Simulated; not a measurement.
**TiI3: orbital moments and g values**

Wanted: g and the hyperfine couplings of TiI3.

Calculated with an electronic-structure code; DFT, PBE+U, plane-wave PAW, PAW set soft_2, collinear spin, scalar-relativistic.

### Step 1. Starting point

It takes space group P6_3/mcm (No. 193, hexagonal). Conventional cell: a = 7.142 Å, b = 7.142 Å, c = 6.510 Å, α = 90.00°, β = 90.00°, γ = 120.00°. Nearest to I lie 2 Ti at 2.79 Å. Nearest to Ti lie 6 I at 2.79 Å. Farther neighbours and most contacts between anions are not listed.

The structure is an entry of the Crystallography Open Database.

The 2 Ti moments of the cell that is run start parallel. In a paramagnet exchange averages the ions' tensors into one line, which the cell's tensor stands for; it tells nothing where the spins pair up instead.

### Step 2. Parallel moments first

Parallel moments are the state that a strong field would give, and the simplest one in which the ions' g tensors add up.

Input file input.yaml:

```yaml
crystal:
  lattice:
    - [7.1416, 0.0, 0.0]
    - [-3.5708, 6.1848070237, 0.0]
    - [0.0, 0.0, 6.5102]
  atoms:
    - { symbol: I, position: [0.0, 0.68295, 0.75] }
    - { symbol: I, position: [0.68295, 0.68295, 0.25] }
    - { symbol: I, position: [0.68295, 0.0, 0.75] }
    - { symbol: I, position: [0.0, 0.31705, 0.25] }
    - { symbol: I, position: [0.31705, 0.31705, 0.75] }
    - { symbol: I, position: [0.31705, 0.0, 0.25] }
    - { symbol: Ti, position: [0.0, 0.0, 0.5], spin: 1.0 }
    - { symbol: Ti, position: [0.0, 0.0, 0.0], spin: 1.0 }
magnetization:
  spin_polarized: true
kpoints:
  mp_grid: { grid: [3, 3, 3] }
scf:
  lower_state_search: "off"
  occupations: { method: fermi_dirac, width: 0.01 }
hamiltonian:
  xc: pbe
  hubbard: [{ species: Ti, l: d, u_eff: 3 }]
output:
  efg:
    contact_densities: true
    quadrupole_moments_barn: { I: -0.68822, Ti: 0.302 }
  forces: true
  eigenstates:
    nscf_kmesh: { grid: [3, 3, 3] }
    top_band: c107
    magnetocrystalline_anisotropy:
      directions:
# [... lines on directions and stored grids left out ...]
```

The run is started by

```bash
dft run input.yaml --threads 2 --pin off --max-ram 5120MiB --backend cpu --events-out ev --progress --plain --runs-dir out
```

Numbers of over 12 decimals in the logs are rounded to 6 here.

What it wrote:

```text
[...]
I: output.efg is read without spin–orbit coupling, which moves field gradients at and beside such atoms by some per cent and up to a factor of two; PAW files take it under magnetization.noncollinear and magnetization.spin_orbit
Engine: dft, aarch64-unknown-linux-gnu
Pseudopotentials: kind: paw
Pseudopotential: I, paw, valence charge 17, recommended cutoff 420 eV (normal), I.paw
Pseudopotential: Ti, paw, valence charge 12, recommended cutoff 420 eV (normal), Ti.paw
Functional definition: PBE
  parameter kappa = 0.804
  parameter beta = 0.066725
  exchange = pbe_x(kappa = kappa, mu = beta*pi^2/3)
  correlation = pbe_c(beta = beta)
Crystal: 8 atoms, lattice volume = 287.552 Å³
Basis set: ecut = 420 eV, 5631 PW (Γ), exchange–correlation on 96×96×90 points (8 copies of the dense FFT grid, shifted against one another)
[...]
atom   8  Ti    -0.00000000     0.00000000     0.00000000
  max |Σ_I F_I| component: 1.09e-16 eV/Å
--- PAW observables at the nuclei: V_zz in 10²¹ V/m², potentials from the cell's mean, atoms counted from 1 ---
[...]
atom   7  Ti V_zz =    -8.258902   η = 0.0000   by run symmetry: allowed   C_q = -60.3092 MHz
            electrostatic potential = -2523.950770 V   contact ρ = 56781.939704 e/Å³   contact ρ_s (e/Å³): all electrons -0.573170, valence +1.245227
  atom   8  Ti V_zz =    -8.258902   η = 0.0000   by run symmetry: allowed   C_q = -60.3092 MHz
            electrostatic potential = -2523.950770 V   contact ρ = 56781.939704 e/Å³   contact ρ_s (e/Å³): all electrons -0.573170, valence +1.245227
--- Band table (eV; the first three rows and the last of 12) ---
[...]
Occupation matrices written to <dir>
Error: eigenstates: no magnetocrystalline anisotropy is made: a magnetisation across the run's, or on a Hubbard shell a current within its spins, of those that the spin–orbit coupling raises, lowers the energy: the state is no minimum against it. The table stands
[key lines of the parts left out:]
SCF converged after 49 iterations
Magnetization: 2.0000 μB (64.0000 up, 62.0000 down)
Free energy (F): -50078.556589 eV
Fermi energy:    6.879802 eV
```

Run time: 3.9 min. Hardware: 2 threads of Arm Neoverse V2, shared host; peak memory 1 GiB.

The cell carries 2.00 μB, but the spin-orbit pass declined: the parallel state is no minimum against a turn of the moments, as in an antiferromagnet. The run is repeated with a compensated pattern of the same cell; there g counts the ions' own orbital moments, each along its spin, and leaves out the ligands' share.

### Step 3. Ground state and spin-orbit pass

One collinear run gives the spin density, also at the nuclei; a second pass then couples the two spin channels by spin-orbit coupling for several directions of the moment, which gives orbital moments and direction energies. U = 3 eV on Ti is meant to offset the tendency of semilocal functionals to spread the spin.

Changes to input.yaml since step 2:

```diff
@@ -13,3 +13,3 @@
     - { symbol: Ti, position: [0.0, 0.0, 0.5], spin: 1.0 }
-    - { symbol: Ti, position: [0.0, 0.0, 0.0], spin: 1.0 }
+    - { symbol: Ti, position: [0.0, 0.0, 0.0], spin: -1.0 }
 magnetization:
```

What it wrote:

```text
[...]
Crystal: 8 atoms, lattice volume = 287.552 Å³
Basis set: ecut = 420 eV, 5631 PW (Γ), exchange–correlation on 96×96×90 points (8 copies of the dense FFT grid, shifted against one another)
Bands: 77, of which v1, the nominal top of the filled ones, is band 63 counted from 1 (62 counted from 0)
Symmetry: 12 space group operations
[...]
k-points: 7 of 27
[...]
Starting moments: Σ|m| = 2 μB on 2 of 8 sites
Starting magnetic order: altermagnet, g-wave, bulk spin-momentum locking; spin-degenerate planes through Γ normal to [0 0 1], [0 1 0], [1 0 0], [1 1 0] of the run's lattice
[...]
SCF iter   1: F=—  HF=-50085.595989 eV  |F-HF|=—  |Δ(HF+E_count)|=         —  Δρ=7.33e-2 (↑7.33e-2 ↓7.33e-2)  dr2=1.58e2  dr2_m=1.36e0  M=0.000 μB ∫|m|=4.387 μB  β_m=1.00  ethr=3.10e-3  ⟨swp⟩=6.4  Hψ=4614  notcnv=0  defer=37
[...]
spin=Collinear: Resta preconditioning applied to the charge; magnetization (m = ρ↑ − ρ↓) channel mixes plain (no charge-response kernel on spin).
SCF iter   2: F=—  HF=-50080.662858 eV  |F-HF|=—  |Δ(HF+E_count)|=    4.93e0  Δρ=4.23e-2 (↑4.23e-2 ↓4.23e-2)  dr2=1.52e1  dr2_m=1.76e0  M=0.000 μB ∫|m|=1.786 μB  β_m=0.30  ethr=3.10e-3  ⟨swp⟩=5.6  Hψ=2540  notcnv=0  defer=96
[...]
SCF iter  15: F=-50078.801243 eV  HF=-50078.801243 eV  |F-HF|=6.37e-9  |Δ(HF+E_count)|=   1.06e-7  Δρ=1.36e-6 (↑1.36e-6 ↓1.32e-6)  dr2=2.73e-8  dr2_m=1.38e-9  M=0.000 μB ∫|m|=2.296 μB  ethr=7.94e-11  ⟨swp⟩=16.5  Hψ=5847  notcnv=0
SCF 1 converged in 15 iterations: F = -50078.801243 eV  dr2 = 2.73e-8
[...]
NSCF: frozen V_eff on 7 k-points
Magnetocrystalline anisotropy: 0 of 7 k-points coupled
Magnetocrystalline anisotropy: 7 of 7 k-points coupled
WARN: output.eigenstates.magnetocrystalline_anisotropy: its error can be most of it. The directions' energies differ by 2.60e-3 eV, and taking the induced magnetisation to first order in the spin–orbit coupling leaves an estimated error of 2.53e-3 eV. Compare self-consistent runs with magnetization.spin_orbit
SCF converged after 15 iterations
Magnetization: 0.0000 μB (63.0000 up, 63.0000 down)
Absolute magnetization: 2.2927 μB (∫|ρ↑−ρ↓|, with the PAW one-centre terms)
[...]
Per-site moments (μB) at R_I (Å): [(1.7894804401623905e-7, 1.150255), (1.7894804417368606e-7, 1.150255), (1.7894804442223756e-7, 1.150255), (1.7894804413063656e-7, 1.150255), (1.7894804401785627e-7, 1.150255), (1.7894804446907567e-7, 1.150255), (0.878628, 1.150255), (-0.878631, 1.150255)]
Free energy (F): -50078.801243 eV
[...]
Internal energy: -50078.801243 eV  (E = F + TS)
E sigma→0 (E₀):  -50078.801243 eV
Fermi energy:    6.798694 eV
[...]
--- Forces (eV/Å), atoms counted from 1 ---
  atom   1  I      0.16805947    -0.29108753     0.00000708
  atom   2  I     -0.16805947    -0.29108753    -0.00000708
  atom   3  I     -0.33611893     0.00000000     0.00000708
  atom   4  I     -0.16805947     0.29108753    -0.00000708
  atom   5  I      0.16805947     0.29108753     0.00000708
  atom   6  I      0.33611893    -0.00000000    -0.00000708
  atom   7  Ti    -0.00000000     0.00000000    -0.00000000
  atom   8  Ti     0.00000000    -0.00000000    -0.00000000
  max |Σ_I F_I| component: 1.11e-16 eV/Å
[...]
atom   1  I  V_zz =   -27.328176   η = 0.5133   by run symmetry: allowed   C_q = +454.7705 MHz
[...]
atom   2  I  V_zz =   -27.328176   η = 0.5133   by run symmetry: allowed   C_q = +454.7705 MHz
[...]
atom   4  I  V_zz =   -27.328176   η = 0.5133   by run symmetry: allowed   C_q = +454.7705 MHz
[...]
atom   5  I  V_zz =   -27.328176   η = 0.5133   by run symmetry: allowed   C_q = +454.7705 MHz
[...]
atom   7  Ti V_zz =    -7.964431   η = 0.0000   by run symmetry: allowed   C_q = -58.1589 MHz
[...]
atom   8  Ti V_zz =    -7.964443   η = 0.0000   by run symmetry: allowed   C_q = -58.1590 MHz
[...]
--- Band table (eV; the first three rows and the last of 14) ---
[...]
Occupation matrices written to <dir>
```

The job ended after 2.9 min (2 threads; peak memory 0.98 GiB).

The moments cancel in the cell; S = 1/2 on each ion. Ti (atom 8) has 6 I at 2.79 Å round it and 0.88 μB in its sphere.

The spin-orbit pass by direction; the orbital moments are those of the ions, each taken along its own spin and added:

```
direction  energy (meV)  orbital moment (μB)  on atom 8 (μB)
  [1 0 0]        0.0000              -0.1164         -0.0582
  [0 1 0]        0.0000              -0.1164         -0.0582
  [0 0 1]        2.5985              -0.1361         -0.0681
  [1 1 0]        0.0000              -0.1164         -0.0582
  [1 0 1]        1.0220              -0.1262         -0.0631
  [0 1 1]        1.0220              -0.1262         -0.0631
  [1 1 1]        0.6187              -0.1229         -0.0614
```

With g(n) = 2.0023 + L(n)/S, L and S summed over the cell's ions (S = 1), fitted to a symmetric tensor and averaged over the point group, the principal values are:

```
     g  axis x  axis y  axis z
1.8662    0.00    0.00    1.00
1.8859    1.00    0.00    0.00
1.8859    0.00    1.00    0.00
```

For S = 1/2 there is no zero-field splitting, so the direction energies aren't used.

The run warns that its direction energies are in doubt. They aren't used for S = 1/2.

Isotropic hyperfine couplings from the spin density at the nuclei:

```
atom  nucleus  atoms with this value  A_iso (MHz)
   7     ⁴⁷Ti                      2         15.8
```

The ion's own value rests on core polarisation and comes out too small in this program at this level.

### Step 4. Cost against result

No level is known beforehand to be right for these quantities, so the functional, U and numerical settings are varied. All functionals run on PAW datasets made for PBE.

Times are on 2 threads of Arm Neoverse V2, shared host.

```
                                               run   mesh     time    moment (μB)      g₁      g₂      g₃  A_iso ⁴⁷Ti (MHz)
                                     PBE+U Ti 3 eV  3×3×3  3.9 min           1.00       -       -       -              21.4
                       PBE+U Ti 3 eV, antiparallel  3×3×3  2.9 min  0.88 (sphere)  1.8662  1.8859  1.8859              15.8
                                 PBE, antiparallel  3×3×3    3 min  0.49 (sphere)       -       -       -              10.2
                       PBE+U Ti 4 eV, antiparallel  3×3×3    3 min  0.92 (sphere)  1.8591  1.8853  1.8853              16.0
PBE+U Ti 3 eV, 50 % more empty bands, antiparallel  3×3×3  3.3 min  0.88 (sphere)  1.8666  1.8858  1.8859              15.8
                    PBEsol+U Ti 3 eV, antiparallel  3×3×3    3 min  0.87 (sphere)  1.8062  1.8062  1.8558              16.6
```

### Step 5. What came out

```json
{
  "spin": "S = 1/2 on Ti (as for Ti³⁺ d¹), 6 I at 2.79 Å",
  "g": "⊥ 1.8859, ∥ 1.8662",
  "A_iso on Ti, atom 7": "15.8 MHz (⁴⁷Ti)"
}
```

In words: As a paramagnet of local spins, TiI3 has S = 1/2 on each ion and g = ⊥ 1.8859, ∥ 1.8662 (PBE+U Ti 3 eV); the run puts the contact coupling on Ti at 16 MHz. The shift is negative: in a shell less than half full the orbital moment opposes the spin. The mean g shift is -0.123 at U = 3 eV and -0.126 at U = 4 eV. The run with 50 % more empty bands moves g by 0.0004. Over the levels the principal g values move by up to 0.0797. The ion's coupling is 21 MHz with parallel and 16 MHz with antiparallel moments. The difference is the field sent by the neighbours, and the disordered paramagnet lies between. Orbital moments are counted in the atomic spheres alone. The contact coupling of a d ion comes from core polarisation, which the runs underestimate, at times by more than half, by the functional and perhaps by the program's treatment of the core; the orbital part of the hyperfine coupling isn't included. Contact couplings are scalar-relativistic, without spin-orbit terms, which matters on the heavy nuclei.

[Logs are printed without paths, hosts, clocks, repeated set-up lines and the standing remarks that a program may print on its own settings, such as how far it seeks lower states.]

[Hosts, paths, dates, database ids (printed as entryN), source tags and the programs' standing remarks are cut or masked in the printed files.]

[A later check with an all-electron program, on Mn²⁺ in one crystal, gave about the same coupling, so for Mn the shortfall against experiment is probably not the program's treatment of the core; other ions were not checked so.]
